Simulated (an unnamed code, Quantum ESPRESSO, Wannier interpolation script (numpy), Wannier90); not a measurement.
# Berry curvature and Hall response of AlFe3, part 4 of 4

Aim: the intrinsic anomalous Hall and Nernst conductivities of AlFe3, and how far they are converged.

Quantum ESPRESSO and Wannier90; PBE, plane waves, spinors with spin–orbit coupling; Wannier interpolation.

So far, Hall vector (S/cm): step 9 (sums over the zone) -314.

## (10) Spin Hall conductivity by postw90

Level of this step: PBE plane-wave DFT on spinors with spin-orbit coupling, PseudoDojo norm-conserving fully relativistic potentials; Wannier interpolation, rigid bands, intrinsic parts; majority spin along the axis (Wannier90).

postw90 gives one component by its own formula, as a check of size and sign.

The input, w.win:

```
(the same file with)
berry = true
berry_task = shc
shc_method = qiao
berry_kmesh = 20 20 20
shc_alpha = 1
shc_beta = 2
shc_gamma = 3
kubo_adpt_smr = false
kubo_smr_fixed_en_width = 0.05
fermi_energy_min = 14.8445
fermi_energy_max = 16.8445
fermi_energy_step = 0.1
```

The run is started by

```sh
$ OMP_NUM_THREADS=1 mpirun -n 8 postw90.x w > shc.out
```

The program printed:

```text
[excerpt: banners, tables of k-points and intermediate centres left out]
                                    SYSTEM
                                    ------
                              Lattice Vectors (Ang)
                    a_1     0.000000   2.887142   2.887142
                    a_2     2.887142   0.000000   2.887142
                    a_3     2.887142   2.887142   0.000000
                   Unit Cell Volume:      48.13207  (Ang^3)
                        Reciprocal-Space Vectors (Ang^-1)
                    b_1    -1.088132   1.088132   1.088132
                    b_2     1.088132  -1.088132   1.088132
                    b_3     1.088132   1.088132  -1.088132
 *----------------------------------------------------------------------------*
 |   Site       Fractional Coordinate          Cartesian Coordinate (Ang)     |
 +----------------------------------------------------------------------------+
 | al   1   0.00000   0.00000   0.00000   |    0.00000   0.00000   0.00000    |
 | fe   1   0.50000   0.50000   0.50000   |    2.88714   2.88714   2.88714    |
 | fe   2   0.25000   0.25000   0.25000   |    1.44357   1.44357   1.44357    |
 | fe   3   0.75000   0.75000   0.75000   |    4.33071   4.33071   4.33071    |
 *----------------------------------------------------------------------------*
 *-------------------------------- POSTW90 -----------------------------------*
 |  Number of Wannier Functions               :                62             |
 |  Number of electrons per state             :                 1             |
 |  Scissor shift applied to conduction bands :             0.000             |
 |  Number of valence bands                   :       not defined             |
 |  Fermi energy     :      21 steps from   14.845 to   16.845 eV             |
[... cut ...]
 | Completeness relation is fully satisfied [Eq. (B1), PRB 56, 12847 (1997)]  |
 +----------------------------------------------------------------------------+
 |                  b_k Vectors (Ang^-1) and Weights (Ang^2)                  |
 |                  ----------------------------------------                  |
 |            No.         b_k(x)      b_k(y)      b_k(z)        w_b           |
 |            ---        --------------------------------     --------        |
 +----------------------------------------------------------------------------+
 |                           b_k Directions (Ang^-1)                          |
 |                           -----------------------                          |
 |            No.           x           y           z                         |
 |            ---        --------------------------------                     |
 +----------------------------------------------------------------------------+
 Reading restart information from file w.chk :
 written on   at 19:58:02 ... done
 Reading overlaps from w.mmn in get_AA_R
 Computed and read Wannier centres different. This can happen for guiding_centres=T
 Reading spin matrices from w.spn in get_SS_R : Created
 Reading spin matrices from w.spn in get_SHC_R : Created
 Reading overlaps from w.mmn in get_SHC_R
 Properties calculated in module  b e r r y
   * Spin Hall Conductivity
     Qiao's SHC (Phys.Rev.B 98.214402)
     Fermi energy scan
 Calculation started
   k-points       wall      diff
 Interpolation grid: 20 20 20
 Using fixed smearing
       fixed smearing width    0.050 eV
 Output data files related to Spin Hall conductivity:
   * w-shc-fermiscan.dat
 All done: postw90 exiting
```

The component asked for, z:xy, has its spin off the axis of the moments.

T = 0 K, mesh [20, 20, 20]. The spin Hall conductivity, z:xy by shift of the Fermi energy, zero at the Fermi energy typed for the model:

```
shift of the Fermi energy (eV)  spin Hall conductivity, z:xy ((hbar/e) S/cm)
                        -1.000                                          -693
                        -0.900                                          -867
                        -0.800                                          29.3
                        -0.700                                           156
                        -0.600                                           362
                        -0.500                                          65.4
                        -0.400                                         -17.2
                        -0.300                                          59.6
                        -0.200                                          97.6
                        -0.100                                          -252
                         0.000                                         -14.9
                         0.100                                            10
                         0.200                                          11.9
                         0.300                                         -10.4
                         0.400                                          13.7
                         0.500                                          38.6
                         0.600                                          35.8
                         0.700                                            72
                         0.800                                          42.1
                         0.900                                          44.1
                         1.000                                          86.5
```

The scan is centred on the Fermi energy typed for the model. At zero temperature and on this coarse mesh it is a rough check: at zero shift it gives -14.9, and the dense sum at 300 K gave 6.2 for this component, at a Fermi energy moved by -29 meV. The two also damp close pairs of states differently (0.05 and 0.02 eV), which matters where spin–orbit splittings are that small.

## (11) A check by hand

The volume an atom is 12.03 Å³, and its cube root, d = 2.29 Å, serves as a length scale. One conductance quantum over that length gives (e²/h)/d = 3.874×10⁻⁵ S / 2.29×10⁻⁸ cm = 1692 S/cm. The computed -544 S/cm is -0.32 of that. For a sample with a resistivity of 50 μΩ cm (σ = 2×10⁴ S/cm, a value assumed for the example) the Hall angle would be -544/20000 = -2.7 %.

## (12) Summary of results

| Property | Result |
| --- | --- |
| state | ferromagnetic |
| anomalous Hall conductivity at 300 K (yz, zx, xy) | -314, -314, -314 S/cm |
| anomalous Nernst conductivity at 300 K (yz, zx, xy) | -1.81, -1.81, -1.81 A/(m K) |
| Wannier functions | 62, miss along the path 10 meV r.m.s. near the Fermi energy |

In words: At 300 K the intrinsic Hall conductivity along the spin axis is -544 S/cm. A shift of the Fermi energy by ±0.1 eV moves the largest component between -424 and -85.1 S/cm, so doping, disorder or another functional can change it much. The Nernst value follows the slope of the Hall curve: the Mott formula on that slope gives -3.1 A/(m K) against -3.1 from the full integral. The curvature is concentrated in small spots (up to 1049 Å² on the map), which is why the sums need dense meshes. The search found 3 touching points with a Chern number within 0.2 eV of the Fermi energy; their charges sum to +3, so the list is not whole. No headline spin Hall value is taken, since the listed components don't have their spin along these moments. Only the intrinsic part is computed; wherever there are carriers, scattering adds side-jump and skew parts of either sign. The typed magnetic state was kept; it was not shown to be the lowest, and a real sample may order otherwise. The cell comes from a database of computed structures and need not be a phase that has been made.

[Logs and program files are shortened in this print: banners, set-up blocks, solver, clock and traceback lines can be left out without a mark of their own.]

[Logs are printed without paths, hosts, clocks, repeated set-up lines and the standing remarks that a program may print on its own settings, such as how far it seeks lower states.]

[Hosts, paths, dates, database ids (printed as entryN), source tags and the programs' standing remarks are cut or masked in the printed files.]

[Where a cell is said to come from a database of computed structures, the database is the Materials Project.]

[Lattice constants of own cells that a recipe calls measured were typed without a cited source.]

[This study's Quantum ESPRESSO runs used version 7.5.]
